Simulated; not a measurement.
# TiPt (Pm-3m): following an unstable mode

Aim: this structure of TiPt (Pm-3m) is to be tested for unstable modes, and one is followed downhill.

Method: DFT PBEsol, scalar-relativistic, plane waves, PAW; PAW set soft_1.

This is a report of a sequence of runs, with most program output left out.

### 1. Starting point

Symmetry: Pm-3m, No. 221, cubic system. Conventional cell: a = 3.140 Å, b = 3.140 Å, c = 3.140 Å, α = 90.00°, β = 90.00°, γ = 90.00°. Nearest to Ti lie 8 Pt at 2.72 Å. Nearest to Pt lie 8 Ti at 2.72 Å. Farther neighbours are not listed.

Structure file:

```cif
data_structure
_symmetry_space_group_name_H-M 'Pm-3m'
_symmetry_Int_Tables_number 221
_cell_length_a 3.1398
_cell_length_b 3.1398
_cell_length_c 3.1398
_cell_angle_alpha 90.000
_cell_angle_beta 90.000
_cell_angle_gamma 90.000
_cell_volume 30.95
loop_
_atom_site_label
_atom_site_type_symbol
_atom_site_symmetry_multiplicity
_atom_site_Wyckoff_symbol
_atom_site_fract_x
_atom_site_fract_y
_atom_site_fract_z
_atom_site_occupancy
Ti1 Ti 1 b 0.50000 0.50000 0.50000 1
Pt1 Pt 1 a 0.00000 0.00000 0.00000 1
```

### 2. Phonons on a q mesh

The cell comes from relaxations at this level that are not shown. Stability and thermal properties need the whole zone. Linear response on a 4×4×4 q mesh gives force constants as far as a supercell of that size would.

The input, input.yaml:

```yaml
crystal:
  lattice:
    - [3.1398317154, 0.0, 0.0]
    - [0.0, 3.1398317154, 0.0]
    - [0.0, 0.0, 3.1398317154]
  atoms:
    - { symbol: Ti, position: [0.5, 0.5, 0.5] }
    - { symbol: Pt, position: [0.0, 0.0, 0.0] }
kpoints:
  mp_grid: { grid: [16, 16, 16] }
hamiltonian:
  xc: pbesol
  pseudopotentials: { kind: paw, paw: { folder: soft_1 }, xc_functional: pbe }
scf:
  occupations: { method: methfessel_paxton, width: 0.2 }
output:
  eigenvalues: true
phonons:
  method: dfpt
  qmesh: [4, 4, 4]
  temperatures: { t_max: 1000, t_step: 50 }
  qpath:
    path:
      - [[0.0, 0.0, 0.0], [0.0, 0.5, 0.0], [0.5, 0.5, 0.0], [0.0, 0.0, 0.0], [0.5, 0.5, 0.5], [0.0, 0.5, 0.0]]
      - [[0.5, 0.5, 0.5], [0.5, 0.5, 0.0]]
    npoints: 10
```

Command:

```bash
$ dft run input.yaml --threads 4 --pin off --max-ram 10240MiB --backend cpu --events-out ev --progress --plain --runs-dir out
```

Elapsed: 9 min, on 4 threads of Arm Neoverse V2, shared host; peak memory 3.7 GiB; 35 min of CPU time.

Numbers from this step:

```
volume per atom                                         : 15.48 Å³
gap on the k-mesh                                       : 0 eV
sum-rule residual before enforcement                    : 6.61e-5 eV/Å²
lowest frequency on the path                            : -108.8 cm⁻¹
point group                                             : m-3m
highest frequency on the path or at a solved wavevector : 246.2 cm⁻¹
highest optical mode at the zone centre (no LO-TO term) : 148.9 cm⁻¹
lowest optical zone-centre mode                         : 148.9 cm⁻¹
lowest mode on the q mesh (acoustic modes at Γ apart)   : -108.8 cm⁻¹
```

Frequencies (cm⁻¹) solved at each irreducible wavevector; negative means imaginary. Frequencies by wavevector, by row:

| q in reciprocal lattice units | star | mode 1 | mode 2 | mode 3 | mode 4 | mode 5 | mode 6 |
| --- | --- | --- | --- | --- | --- | --- | --- |
| 0 0 0 | 1 | 0 | 0 | 0 | 148.9 | 148.9 | 148.9 |
| 0 0 0.25 | 6 | 34 | 34 | 46.1 | 166 | 166 | 186.7 |
| 0 0 -0.5 | 3 | 40.6 | 40.6 | 42.7 | 179.7 | 179.7 | 244.6 |
| 0 0.25 0.25 | 12 | -79.2 | -65.6 | -1.7 | 157.2 | 177.6 | 196.8 |
| 0 0.25 -0.5 | 12 | -84.6 | -76.6 | -35.7 | 173.6 | 202.8 | 244.6 |
| 0 -0.5 -0.5 | 3 | -108.8 | -108.8 | -76.2 | 160.1 | 233 | 233 |
| 0.25 0.25 0.25 | 8 | -103 | -58.7 | -58.7 | 180.5 | 180.5 | 188.7 |
| 0.25 0.25 -0.5 | 12 | -96 | -83.5 | -54.1 | 174.9 | 192.7 | 236.6 |
| 0.25 -0.5 -0.5 | 6 | -81.2 | -81.2 | -65.2 | 173.1 | 231.8 | 231.8 |
| -0.5 -0.5 -0.5 | 1 | -45.4 | -45.4 | -45.4 | 221.4 | 221.4 | 221.4 |

Interpolated from a 4×4×4 q mesh. Phonon branches along the path, in cm⁻¹:

| point | branch 1 | branch 2 | branch 3 | branch 4 | branch 5 | branch 6 |
| --- | --- | --- | --- | --- | --- | --- |
| Γ | 0 | 0 | 0 | 149 | 149 | 149 |
| halfway | 34 | 34 | 46 | 166 | 166 | 187 |
| X | 41 | 41 | 43 | 180 | 180 | 245 |
| halfway | -85 | -77 | -36 | 174 | 203 | 245 |
| M | -109 | -109 | -76 | 160 | 233 | 233 |
| halfway | -79 | -66 | -2 | 157 | 178 | 197 |
| Γ | 0 | 0 | 0 | 149 | 149 | 149 |
| halfway | -103 | -59 | -59 | 180 | 180 | 189 |
| R | -45 | -45 | -45 | 222 | 222 | 222 |
| halfway | -96 | -84 | -54 | 175 | 193 | 237 |
| X | 41 | 41 | 43 | 180 | 180 | 245 |
| jump to R | -45 | -45 | -45 | 222 | 222 | 222 |
| halfway | -81 | -81 | -65 | 173 | 232 | 232 |
| M | -109 | -109 | -76 | 160 | 233 | 233 |

Symmetry leaves 10 wavevectors to solve. The lowest mode among them, the acoustic zeros apart, lies at q = (0, -0.5, -0.5) and is imaginary, 108.8i cm⁻¹, so the energy falls along it.

### 3. The mode frozen in, largest atomic shift 0 Å

The mode followed lies at q = (0.25, 0.25, 0.25) with frequency 102.9i cm⁻¹, one of the unstable modes though not the softest. At small amplitude the distorted cell has space group no. 166 by a symmetry search on the positions. The undistorted cell that holds it gives the zero of energy on the same k mesh.

System of this step: TiPt. The structure is cubic, space group Pm-3m (No. 221). The conventional cell has a = 3.140 Å, b = 3.140 Å, c = 3.140 Å, α = 90.00°, β = 90.00°, γ = 90.00°. Nearest to Ti lie 8 Pt at 2.72 Å. Nearest to Pt lie 8 Ti at 2.72 Å. Farther neighbours are not listed.

The input, input.yaml:

```yaml
crystal:
  lattice:
    - [-3.1398317154, 0.0, 3.1398317154]
    - [-3.1398317154, 3.1398317154, 0.0]
    - [-6.2796634308, -3.1398317154, -3.1398317154]
  atoms:
    - { symbol: Ti, position: [0.875, 0.875, 0.375] }
    - { symbol: Ti, position: [0.625, 0.625, 0.125] }
    - { symbol: Ti, position: [0.375, 0.375, 0.875] }
    - { symbol: Ti, position: [0.125, 0.125, 0.625] }
    - { symbol: Pt, position: [0.5, 0.5, 0.5] }
    - { symbol: Pt, position: [0.25, 0.25, 0.25] }
    - { symbol: Pt, position: [0.0, 0.0, 1.0] }
    - { symbol: Pt, position: [0.75, 0.75, 0.75] }
kpoints:
  mp_grid: { grid: [10, 10, 10] }
hamiltonian:
  xc: pbesol
  pseudopotentials: { kind: paw, paw: { folder: soft_1 }, xc_functional: pbe }
scf:
  occupations: { method: methfessel_paxton, width: 0.2 }
output:
  forces: true
  stress: true
  eigenvalues: true
```

Run time: 20 s. Hardware: 4 threads; peak memory 1 GiB.

Numbers from this step:

```
pressure                         : -0.01469 GPa
energy from the undistorted cell : 0 meV/atom
```

The run ends at a pressure of -0.01 GPa.

### 4. The mode frozen in, largest atomic shift 0.22 Å

The atoms are moved along the unstable eigenvector, the largest shift by 0.22 Å, with the cell fixed.

input.yaml, the sections that differ from step 3:

```yaml
crystal:
  lattice:
    - [-3.1398317154, 0.0, 3.1398317154]
    - [-3.1398317154, 3.1398317154, 0.0]
    - [-6.2796634308, -3.1398317154, -3.1398317154]
  atoms:
    - { symbol: Ti, position: [0.8851133652, 0.8851133652, 0.3446599044] }
    - { symbol: Ti, position: [0.625, 0.625, 0.125] }
    - { symbol: Ti, position: [0.3648866348, 0.3648866348, 0.9053400956] }
    - { symbol: Ti, position: [0.125, 0.125, 0.625] }
    - { symbol: Pt, position: [0.4918480097, 0.4918480097, 0.524455971] }
    - { symbol: Pt, position: [0.2418480097, 0.2418480097, 0.274455971] }
    - { symbol: Pt, position: [0.0081519903, 0.0081519903, 0.975544029] }
    - { symbol: Pt, position: [0.7581519903, 0.7581519903, 0.725544029] }
# kpoints, hamiltonian, scf, output: as in step 3
```

It took 16 s on 4 threads; peak memory 0.99 GiB.

This step gave:

| Quantity | Value |
| --- | --- |
| pressure | -0.1386 GPa |
| energy from the undistorted cell | -32.82 meV/atom |

The energy, extrapolated to zero smearing, is -32.82 meV/atom against the undistorted cell.

The run ends at a pressure of -0.14 GPa, with forces up to 0.62 eV/Å.

### 5. Energy along the mode, all amplitudes (two of the runs are shown above)

An imaginary frequency means negative curvature, so the energy should fall and then rise again as anharmonic terms take over.

Numbers from this step:

* depth at the lowest point sampled: 32.82 meV/atom
* largest atomic shift at that point: 0.22 Å

Table of energy from the parent by largest atomic shift:

| largest atomic shift (Å) | energy from the parent (meV/atom) |
| --- | --- |
| 0.000 | 0 |
| 0.040 | -2.25 |
| 0.080 | -8.48 |
| 0.140 | -21.3 |
| 0.220 | -32.8 |
| 0.320 | -20.8 |
| 0.450 | 51.7 |

Displacement at unit largest shift by atom:

| atom | x (Å) | y (Å) | z (Å) | size |
| --- | --- | --- | --- | --- |
| Ti1 | 0.577 | 0.577 | 0.577 | 0.999 |
| Ti2 | 0.000 | 0.000 | 0.000 | 0.000 |
| Ti3 | -0.577 | -0.577 | -0.577 | 0.999 |
| Ti4 | 0.000 | 0.000 | 0.000 | 0.000 |
| Pt5 | -0.465 | -0.465 | -0.465 | 0.805 |
| Pt6 | -0.465 | -0.465 | -0.465 | 0.805 |
| Pt7 | 0.465 | 0.465 | 0.465 | 0.805 |
| Pt8 | 0.465 | 0.465 | 0.465 | 0.805 |

The lowest of the steps tried is at 0.22 Å, 32.8 meV/atom below the parent; the bottom of the well need not coincide with a step.

### 6. Relaxation from the frozen mode

Starting from the lowest point found, all atoms and the cell are let go, so that strain and other modes of the same symmetry can join in.

Edit input.yaml of step 4 so:

```diff
@@ -25 +25,6 @@
   eigenvalues: true
+relax:
+  adjacent_minimum: "off"
+  f_tol: 0.002
+  max_steps: 120
+  cell: { stress_tol: 0.03 }
```

The job ended after 1.8 min (4 threads; peak memory 1 GiB).

Relaxation path:

| step | energy less that of the first step (eV) | largest force component (eV/Å) | pressure (GPa) | volume (Å³) |
| --- | --- | --- | --- | --- |
| 1 | 0.0000 | 0.3583 | -0.14 | 123.82 |
| 2 | -0.0714 | 0.0956 | -0.01 | 123.85 |
| 3 | -0.0826 | 0.0568 | -0.33 | 124.20 |
| 4 | -0.0847 | 0.0221 | 0.27 | 123.76 |
| 5 | -0.0850 | 0.0140 | -0.12 | 123.97 |
| 6 | -0.0852 | 0.0012 | 0.01 | 123.89 |
| 7* | -0.0851 | 0.0012 | 0.01 | 123.89 |

Relaxation steps marked * repeat the geometry before them on a plane-wave basis chosen anew for their cell, so energy and pressure can jump there.

The run keeps the 12 symmetry operations that it works with, so distortions that break them were not tested.

| conventional cell, symmetrised | before | after | change |
| --- | --- | --- | --- |
| a (Å) | 4.440 | 4.406 | -0.8 % |
| b (Å) | 4.440 | 4.406 | -0.8 % |
| c (Å) | 21.753 | 22.110 | +1.6 % |
| volume (Å³/atom) | 15.48 | 15.49 | +0.1 % |

The atoms that moved most (Å, as changes of fractional coordinates times the final cell):

| atom | dx | dy | dz | length |
| --- | --- | --- | --- | --- |
| Pt7 | 0.058 | 0.058 | 0.058 | 0.100 |
| Pt6 | -0.058 | -0.058 | -0.058 | 0.100 |
| Pt8 | -0.028 | -0.028 | -0.028 | 0.048 |
| Pt5 | 0.028 | 0.028 | 0.028 | 0.048 |
| Ti1 | 0.016 | 0.016 | 0.016 | 0.027 |
| Ti3 | -0.016 | -0.016 | -0.016 | 0.027 |

Numbers from this step:

```
pressure        : 0.01167 GPa
volume per atom : 15.49 Å³
```

The distorted start has space group R-3m; the relaxation ends in R-3m.

### 7. The new phase in its own primitive cell

The relaxed structure is symmetrised, reduced to its primitive cell and relaxed tightly, as its phonons need.

input.yaml, the sections that differ from step 6:

```yaml
crystal:
  lattice:
    - [2.2029265265, 1.2718602231, 7.3698578784]
    - [-2.2029265265, 1.2718602231, 7.3698578784]
    - [0.0, -2.5437204462, 7.3698578784]
  atoms:
    - { symbol: Ti, position: [0.2613547709, 0.2613547709, 0.2613547709] }
    - { symbol: Ti, position: [0.0, 0.0, 0.0] }
    - { symbol: Ti, position: [0.7386452291, 0.7386452291, 0.7386452291] }
    - { symbol: Ti, position: [0.5, 0.5, 0.5] }
    - { symbol: Pt, position: [0.8690267865, 0.8690267865, 0.8690267865] }
    - { symbol: Pt, position: [0.6123312672, 0.6123312672, 0.6123312672] }
    - { symbol: Pt, position: [0.3876687328, 0.3876687328, 0.3876687328] }
    - { symbol: Pt, position: [0.1309732135, 0.1309732135, 0.1309732135] }
kpoints:
  mp_grid: { grid: [9, 9, 9] }
relax:
  adjacent_minimum: "off"
  f_tol: 0.001
  max_steps: 60
  cell: { stress_tol: 0.01 }
# hamiltonian, scf, output: as in step 6
```

Elapsed: 45 s, on 4 threads; peak memory 0.89 GiB; 2.9 min of CPU time.

Little changed from the start: no atom moved by 0.005 Å and no cell edge by 0.1 %.

Numbers from this step:

```
pressure : 0.002906 GPa
```

The largest force component left is 0.69 meV/Å and the pressure is 0.003 GPa, within the tolerances set. The cell now holds 15.49 Å³/atom.

### 8. Modes of the new phase, k-mesh 9×9×9

A relaxed structure may still be a saddle point, so its zone-centre modes are computed. No field response is asked, since the mesh shows no gap.

input.yaml, the sections that differ from step 7:

```yaml
crystal:
  lattice:
    - [2.2030156219, 1.2719116623, 7.3694123603]
    - [-2.2030156219, 1.2719116623, 7.3694123603]
    - [0.0, -2.5438233247, 7.3694123603]
  atoms:
    - { symbol: Ti, position: [0.2613566923, 0.2613566923, 0.2613566923] }
    - { symbol: Ti, position: [0.0, 0.0, 0.0] }
    - { symbol: Ti, position: [0.7386433077, 0.7386433077, 0.7386433077] }
    - { symbol: Ti, position: [0.5, 0.5, 0.5] }
    - { symbol: Pt, position: [0.8690564025, 0.8690564025, 0.8690564025] }
    - { symbol: Pt, position: [0.6123195655, 0.6123195655, 0.6123195655] }
    - { symbol: Pt, position: [0.3876804345, 0.3876804345, 0.3876804345] }
    - { symbol: Pt, position: [0.1309435975, 0.1309435975, 0.1309435975] }
output:
  eigenvalues: true
phonons:
  method: dfpt
# kpoints, hamiltonian, scf: as in step 7
# relax: removed
```

Run time: 20 min. Hardware: 4 threads; peak memory 5.5 GiB.

The run was cut off at the time limit after its SCF cycle had converged; no result of it is taken.

The program's message: “Warning:”

### 9. The phases reached

The phases reached along the modes that were followed are set side by side.

Energies are those of the first relaxation, on the mesh of the frozen mode; space group, volume and gap are those of the last relaxation. Phases, by row:

| mode frozen in | space group | energy from parent (meV/atom) | volume (Å³/atom) | gap on mesh (eV) | lowest zone-centre optical mode (cm⁻¹) | largest shift (Å) |
| --- | --- | --- | --- | --- | --- | --- |
| parent | Pm-3m | 0 | 15.48 | 0 | – | – |
| q = (0, -0.5, -0.5), 109i cm⁻¹ | Pmma | -165.2 | 15.11 | 0 | 70 | 0.304 |
| q = (0, -0.5, -0.5), 109i cm⁻¹ | Cmmm | -147.2 | 15.15 | 0 | 38 | 0.264 |
| q = (0, -0.5, -0.5), 109i cm⁻¹ | Pmma | -165.2 | 15.11 | 0 | 70 | 0.304 |
| q = (0.25, 0.25, 0.25), 103i cm⁻¹ | R-3m | -43.54 | 15.49 | 0 | – | 0.28 |

### 10. What came out

```yaml
unstable_mode_of_the_parent: q = (0.25, 0.25, 0.25), 103i cm⁻¹
depth_at_the_lowest_point_sampled: 32.8 meV/atom
largest_atomic_shift_at_that_point: 0.22 Å
space_group_reached_within_0p01_a: R-3m
energy_gained_over_the_parent_first_relaxation_on_the_mesh_of_the_frozen_mode: 43.5 meV/atom
volume_per_atom_phase_reached: 15.5 Å³
```

**Reading.** Along this mode the structure falls into R-3m, 43.5 meV/atom below the parent. At the parent's cell the well is 32.82 meV/atom deep on the steps tried, with its lowest point at a shift of 0.22 Å. Relaxing atoms and cell changes the gain by +10.72 meV/atom against the lowest step (energies at zero smearing). The modes of the phase reached were not computed on this path. Of the 4 patterns followed to their end from this parent, this one ends 122 meV/atom above the lowest, Pmma. Each path keeps the symmetry of its pattern, so a lower phase may lie along a pattern not tried. With no gap, or one that is small against the smearing, the frequencies hang on the k mesh and the smearing, most of all near Kohn anomalies. Spin-orbit coupling is left out, which can matter for the heavy elements here. The PAW files were made for PBE and serve the other functionals too. A phonon run warned that its eigensolver left some bands unconverged in a pass.

[Logs are printed without paths, hosts, clocks, repeated set-up lines and the standing remarks that a program may print on its own settings, such as how far it seeks lower states.]

[Hosts, paths, dates, database ids (printed as entryN), source tags and the programs' standing remarks are cut or masked in the printed files.]
